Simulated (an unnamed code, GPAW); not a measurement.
**TiO2 (model structure): plasmons and their dispersion**

What would EELS show for TiO2 (model structure) at finite q? The structure is a model built here, which may or may not match a known phase. The cell is first relaxed with the unnamed code.

Main program and level: GPAW 26.7.0; DFT, RPBE, plane-wave PAW (GPAW data sets), scalar-relativistic, RPA, finite momentum transfer.

## (1) The structure

The cell holds 3 atoms: 1 Ti and 2 O. Its edges and angles: a = 3.460 Å, b = 3.460 Å, c = 28.145 Å, α = 90.0°, β = 90.0°, γ = 60.0°. All Sn replaced by Ti in a single layer of SnO2. Vacuum lies along c. The height across the vacuum is the one that the program set for its solve, not the one typed.

## (2) Relaxation

Spectra hang on bond lengths, so the cell is first brought to its minimum.

This step: DFT, RPBE, plane-wave PAW, default files, scalar-relativistic, relaxation (unnamed code).

File input.yaml:

```yaml
crystal:
  lattice:
    - [3.4597437834, -5.8e-09, 0.0]
    - [1.7298718967, 2.9962260041, 0.0]
    - [0.0, 0.0, 18.03074667]
  atoms:
    - { symbol: Ti, position: [0.3333333333, 0.3333333333, 0.5] }
    - { symbol: O, position: [0.0, 0.0, 0.43975917] }
    - { symbol: O, position: [0.6666666667, 0.6666666667, 0.56024083] }
  periodic: [true, true, false]
kpoints:
  mp_grid: { grid: [7, 7, 1] }
scf:
  occupations: { method: fermi_dirac, width: 0.05 }
hamiltonian:
  xc: rpbe
output:
  forces: true
  stress: true
relax:
  f_tol: 0.02
  max_steps: 50
  cell: {}
```

The run is started by

```
$ dft run input.yaml --threads 1 --pin off --max-ram 4096MiB --backend cpu --events-out ev --progress --plain --runs-dir out
```

Numbers of over 12 decimals in the logs are rounded to 6 here.

The log of the run:

```text
[...]
F+E_penalty+E_count = -3646.22702403 eV   max|allowed force component| = 3.450e-4 eV/Å   (the final SCF, on the basis selected at the relaxed cell)
  cell:  # Å, volume = 221.0782 Å³
    - [3.011681, -5.037323864896037e-9, 0]
    - [1.505841, 2.608192, 0]
    - [0, 0, 28.144749]
  atoms:
    - { symbol: Ti, position: [0.333333, 0.333333, 0.320322] }
    - { symbol: O, position: [-1.928868009186133e-19, 1.9667032380605086e-18, 0.285870] }
    - { symbol: O, position: [0.666667, 0.666667, 0.354773] }
[key lines of the parts left out:]
SCF converged after 6 iterations
Free energy (F): -3646.227024 eV
Fermi energy:    -6.780913 eV
P = ½ c Tr σ = -0.0140 N/m
```

It took 22 s on 1 thread of Arm Neoverse V1, shared host; peak memory 0.43 GiB.

With the open boundary the program solves in a cell lengthened to 28.1 Å along the normal; volumes below are of that cell.

Relaxation path:

```tsv
step	energy less that of the first step (eV)	largest force component (eV/Å)	volume (Å³)
1	0.0000	2.8132	291.75
2	-1.2920	0.7787	277.79
3	-2.0330	0.7528	251.08
4	-2.4158	0.2757	225.46
5	-2.4287	0.0970	220.68
6	-2.4291	0.0004	221.61
7*	-2.4191	0.0001	221.61
8	-2.4196	0.0004	221.08
9*	-2.4192	0.0003	221.08
```

Relaxation steps marked * repeat the geometry before them on a plane-wave basis chosen anew for their cell, so energy and pressure can jump there.

Forces are held to the 12 operations that the run works with; a distortion that breaks them can't arise in this run.

```tsv
cell as run	before	after	change
a (Å)	3.460	3.012	-13.0 %
b (Å)	3.460	3.012	-13.0 %
```

The atoms that moved most (Å, along periodic axes as changes of fractional coordinates times the final cell, across vacuum about the mean position):

```tsv
atom	dx	dy	dz	length
O2	0.000	0.000	0.117	0.117
O3	0.000	0.000	-0.117	0.117
```

The relaxed structure:

```xyz
3
Lattice="3.0117 0.0000 0.0000 1.5058 2.6082 0.0000 0.0000 0.0000 28.1447" Properties=species:S:1:pos:R:3
Ti    1.5058    0.8694    9.0154
O     0.0000    0.0000    8.0458
O     3.0117    1.7388    9.9850
```

The relaxation ends with a largest force component of 3.4e-4 eV/Å.

## (3) Ground state

First the ground state: is it a metal or has it a gap?

This step: DFT, RPBE, plane-wave PAW (GPAW data sets), scalar-relativistic, ground state (GPAW 26.7.0).

The cell differs from the one that the last finished run ended in (c 28.145 → 18.031 Å).

File gs.py:

```python
from ase import Atoms
from ase.dft.bandgap import bandgap
from gpaw import GPAW, PW, FermiDirac

atoms = Atoms(['Ti', 'O', 'O'],
              cell=[[3.011681122668, -0.000000005012, 0.000000000000],
                    [1.505840565674, 2.608192357822, 0.000000000000],
                    [0.000000000000, 0.000000000000, 18.030746670000]],
              scaled_positions=[[0.333333333333, 0.333333333333, 0.500000000000],
                                [1.000000000000, 0.000000000000, 0.446223923000],
                                [0.666666666667, 0.666666666667, 0.553776077000]],
              pbc=[True, True, False])
atoms.calc = GPAW(mode=PW(450), xc='RPBE', kpts={'size': (9, 9, 1), 'gamma': True},
                  occupations=FermiDirac(0.05), maxiter=150, txt='gs.txt')
print('energy (eV)', atoms.get_potential_energy())
print('Fermi level (eV)', atoms.calc.get_fermi_level())
print('valence electrons', atoms.calc.get_number_of_electrons())
print('gap (eV)', bandgap(atoms.calc, output=None)[0])
print('direct gap (eV)', bandgap(atoms.calc, direct=True, output=None)[0])
atoms.calc.write('gs.gpw')
```

The run is started by

```
$ OMP_NUM_THREADS=1 python gs.py
```

The log of the run:

```text
__  _  _
 | _ |_)|_||  |
 |__||  | ||/\| - 26.7.0

Versions:
  Python: 3.12.14
  ASE:    3.29.0
  Numpy:  2.5.5
  Scipy:  1.18.1
  Libxc:  7.0.0

Input parameters:
  mode=PW(ecut=450.000000),
  kpts=MonkhorstPack(size=(9, 9, 1), gamma=True),
  maxiter=150,
  occupations=Occupations(name='fermi-dirac', width=0.05, fixmagmom=False),
  xc=XC(name='RPBE')

Diagonalizing LCAO Hamiltonian
Converting LCAO to pw mode

[...]
|         17 |         1.957 |     0.000 |
|         18 |         2.433 |     0.000 |

Gap: 2.729 eV
Transition (v -> c):
  (s=0, k=5, n=11, [0.33, 0.22, 0.00]) -> (s=0, k=0, n=12, [0.00, 0.00, 0.00])
Direct/indirect transitions are different
Direct gap: 2.867 eV
Transition at: (s=0, k=0, n=11, [0.00, 0.00, 0.00])
vacuum-level: 2.946  # V

--- standard output ---
energy (eV) -22.853703
Fermi level (eV) -4.162449
valence electrons 24.0
gap (eV) 2.728938
direct gap (eV) 2.866576
[key lines of the parts left out:]
Converged in 14 steps
Free energy:     -22.853703
dipole moment: (-15.011900, -8.667125, 0.000004)  # |e|*Ang
```

Read-outs, printed or worked out from the files:

| Quantity | Value |
| --- | --- |
| energy | -22.85 eV |
| Fermi energy | -4.162 eV |
| gap on the k-mesh | 2.729 eV |
| direct gap on the mesh | 2.867 eV |
| electrons | 24 |

There is a gap, 2.73 eV on this mesh (points off the mesh can give less).

## (4) Bands for the response

At the fixed density, many empty bands are solved on the mesh of the response, since the spectrum sums over them.

This step: DFT, RPBE, plane-wave PAW (GPAW data sets), scalar-relativistic, bands at fixed density (GPAW 26.7.0).

File nscf.py:

```python
from ase.dft.bandgap import bandgap
from gpaw import GPAW, FermiDirac

calc = GPAW('gs.gpw').fixed_density(kpts={'size': (24, 24, 1), 'gamma': True}, nbands=48, convergence={'bands': 42},
                                    occupations=FermiDirac(0.001), txt='nscf.txt')
print('gap (eV)', bandgap(calc, output=None)[0])
print('direct gap (eV)', bandgap(calc, direct=True, output=None)[0])
print('top band over the Fermi level (eV)', min(calc.get_eigenvalues(kpt=k)[41] for k in range(len(calc.get_ibz_k_points()))) - calc.get_fermi_level())
calc.write('full.gpw', mode='all')
```

The run is started by

```
$ OMP_NUM_THREADS=1 python nscf.py
```

The log of the run:

```text
Diagonalizing LCAO Hamiltonian
Converting LCAO to pw mode
convergence criteria:
- Maximum integral of absolute [eigenst]ate change: 4e-08 eV^2 / valence electron
maximum number of iterations: 150

SCF iterations
|iter     |      energy | eigst |  dens |
|iter:   1||             | +3.32 |       |
|iter:   2||             | +1.90 |       |
|iter:   3||             | +0.92 |       |
[...]
|iter:  13||             | -6.46 |       |
|iter:  14||             | -7.06 |       |
|iter:  15||             | -7.58c|       |
SCF steps: 15
  __  _  _
 | _ |_)|_||  |
 |__||  | ||/\| - 26.7.0

Versions:
  Python: 3.12.14
  ASE:    3.29.0
  Numpy:  2.5.5
  Scipy:  1.18.1
  Libxc:  7.0.0

Input parameters:
  mode=PW(ecut=450.000000),
  convergence={'bands': 42},
  gpts=array([15, 15, 90]),
  kpts=MonkhorstPack(size=(24, 24, 1), gamma=True),
  maxiter=150,
  nbands=48,
  occupations=Occupations(name='fermi-dirac', width=0.001, fixmagmom=False),
  parallel={},
  xc=XC(name='RPBE')

--- standard output ---
gap (eV) 2.686592
direct gap (eV) 2.866576
top band over the Fermi level (eV) 20.294177
```

Numbers from this step:

- gap on the k-mesh: 2.687 eV

## (5) Loss at finite momentum

At finite momentum transfer the loss function −Im 1/ε shows plasmons and single-particle transitions.

This step: DFT, RPBE, plane-wave PAW (GPAW data sets), scalar-relativistic, RPA, finite momentum transfer (GPAW 26.7.0).

File eels.py:

```python
import numpy as np
from gpaw.response.df import DielectricFunction

df = DielectricFunction('full.gpw', frequencies={'type': 'nonlinear', 'domega0': 0.03, 'omega2': 8},
                        ecut=80,
                        eta=0.1,
                        nbands=42,
                        truncation='2D',
                        txt='df.txt')
for i, q_c in enumerate([[0.0416666667, 0.0416666667, 0.0000000000], [0.0833333333, 0.0833333333, 0.0000000000], [0.2083333333, 0.2083333333, 0.0000000000], [0.3333333333, 0.3333333333, 0.0000000000], [0.5000000000, 0.5000000000, 0.0000000000]]):
    df.get_eels_spectrum(xc='RPA', q_c=np.array(q_c), filename=f'eels_{i}.csv')
```

The run is started by

```
$ OMP_NUM_THREADS=1 python eels.py
```

The log of the run:

```text
Using integrator: PointIntegrator
NonLinearFrequencyDescriptor(from 0.000 to 85.358 eV, 526 points)
Nonperiodic BCs:  [False False  True]
Using integrator: PointIntegrator
NonLinearFrequencyDescriptor(from 0.000 to 85.358 eV, 526 points)
Nonperiodic BCs:  [False False  True]

Calculating chi0 body with:
    Ground state adapter containing:
    Number of spins: 1
    Number of kpoints: 576
    Number of irreducible kpoints: 61
    Number of completely occupied states: 12
    Number of partially occupied states: 12

    Linear response parametrization:
    q_c: [0.0416666667, 0.0416666667, 0.0]
    Number of frequency points: 526
    Planewave cutoff: 80.0
    Number of bands: 42
    Number of planewaves: 227
    Broadening (eta): 0.1

Integrating chi0 body.

Symmetries of q_c:
    Direct symmetries (Uq -> q): 2
    Indirect symmetries (TUq -> q): 0
In total 2 allowed symmetries.

300 groups of equivalent kpoints. 47.916667% reduction.

Integral kind: spectral function
```

Numbers from this step:

```
centre of weight of the strongest loss peak in the window : 8.831 eV
```

The loss function −Im 1/ε(q,E) has structure finer than the step of the table below, so its rows give means over 0.5 eV, whole bins alone (the curve runs from 0 to 20.2 eV). Peaks (eV: height): q = 0.10 Å⁻¹ 8.70: 2.13, 9.68: 1.97; q = 0.20 Å⁻¹ 10.03: 2.02; q = 0.50 Å⁻¹ 10.59: 1.06; q = 0.80 Å⁻¹ 10.81: 0.475, 14.49: 0.245; q = 1.20 Å⁻¹ 5.42: 0.0474, 8.70: 0.0922, 10.74: 0.176, 14.77: 0.210.

The momentum lies along (0.87, 0.50, 0.00); shown as far as the bands summed reach, 20 eV; for a sheet the height is as the program scales it. The loss function −Im 1/ε(q,E) by energy loss; means over each step:

```tsv
energy loss (eV)	q = 0.10 Å⁻¹	q = 0.20 Å⁻¹	q = 0.50 Å⁻¹	q = 0.80 Å⁻¹	q = 1.20 Å⁻¹
0.5	0.00133	6.5e-4	2.5e-4	1.5e-4	9.8e-5
1.0	0.00282	0.00137	5.1e-4	3.2e-4	2.0e-4
1.5	0.00477	0.00227	8.3e-4	5.2e-4	3.3e-4
2.0	0.00791	0.00364	0.00129	8.1e-4	5.0e-4
2.5	0.0165	0.00687	0.00234	0.00150	8.2e-4
3.0	0.0883	0.0342	0.00876	0.00633	0.00282
3.5	0.189	0.0794	0.0240	0.0123	0.00811
4.0	0.198	0.0831	0.0304	0.0196	0.00956
4.5	0.360	0.139	0.0342	0.0182	0.0113
5.0	0.385	0.171	0.0598	0.0375	0.0319
5.5	0.350	0.155	0.0583	0.0455	0.0453
6.0	0.373	0.146	0.0496	0.0406	0.0361
6.5	0.482	0.185	0.0581	0.0380	0.0221
7.0	0.624	0.219	0.0800	0.0470	0.0260
7.5	0.957	0.328	0.100	0.0561	0.0273
8.0	1.46	0.394	0.110	0.0579	0.0300
8.5	1.95	0.685	0.146	0.0804	0.0677
9.0	1.65	0.996	0.229	0.124	0.0679
9.5	1.56	0.958	0.260	0.134	0.0652
10.0	1.12	1.80	0.365	0.182	0.0743
10.5	0.436	1.13	0.819	0.329	0.145
11.0	0.247	0.474	0.538	0.388	0.169
11.5	0.181	0.277	0.343	0.179	0.113
12.0	0.177	0.223	0.278	0.157	0.0783
12.5	0.201	0.229	0.211	0.157	0.0710
13.0	0.202	0.227	0.192	0.138	0.0728
13.5	0.207	0.225	0.207	0.138	0.103
14.0	0.219	0.229	0.241	0.193	0.164
14.5	0.231	0.229	0.247	0.240	0.189
15.0	0.271	0.258	0.227	0.221	0.195
15.5	0.291	0.271	0.212	0.198	0.154
16.0	0.279	0.264	0.202	0.175	0.126
16.5	0.262	0.249	0.180	0.157	0.131
17.0	0.287	0.256	0.188	0.151	0.130
17.5	0.305	0.289	0.210	0.161	0.124
18.0	0.333	0.314	0.217	0.171	0.121
18.5	0.327	0.322	0.217	0.160	0.122
19.0	0.311	0.321	0.236	0.161	0.110
19.5	0.301	0.304	0.240	0.176	0.120
```

## (6) What came out

```json
{"centre of weight of the strongest loss peak in the window (loss at finite momentum, q = 0.10 per Å)": "8.83 eV"}
```

What this shows: At q = 0.10 Å⁻¹ the loss function has distinct maxima near 7.4 eV, 8.2 eV, 8.7 eV and 9.7 eV. Loss at finite momentum: the centre of weight of the main loss peak, taken over the points above half height, moves from 8.8 eV at q = 0.10 Å⁻¹ to 10.8 eV at 0.80 Å⁻¹. Heights and fine structure depend on the k-mesh and the broadening typed. The window ends at 20 eV, and stronger loss can lie above it. Excitons are missing, and the RPBE gap sets the onset of loss too low as a rule.

[Machine, clock and banner lines and Python warnings are left out of the logs.]

[Logs are printed without paths, hosts, clocks, repeated set-up lines and the standing remarks that a program may print on its own settings, such as how far it seeks lower states.]

[Hosts, paths, dates, database ids (printed as entryN), source tags and the programs' standing remarks are cut or masked in the printed files.]
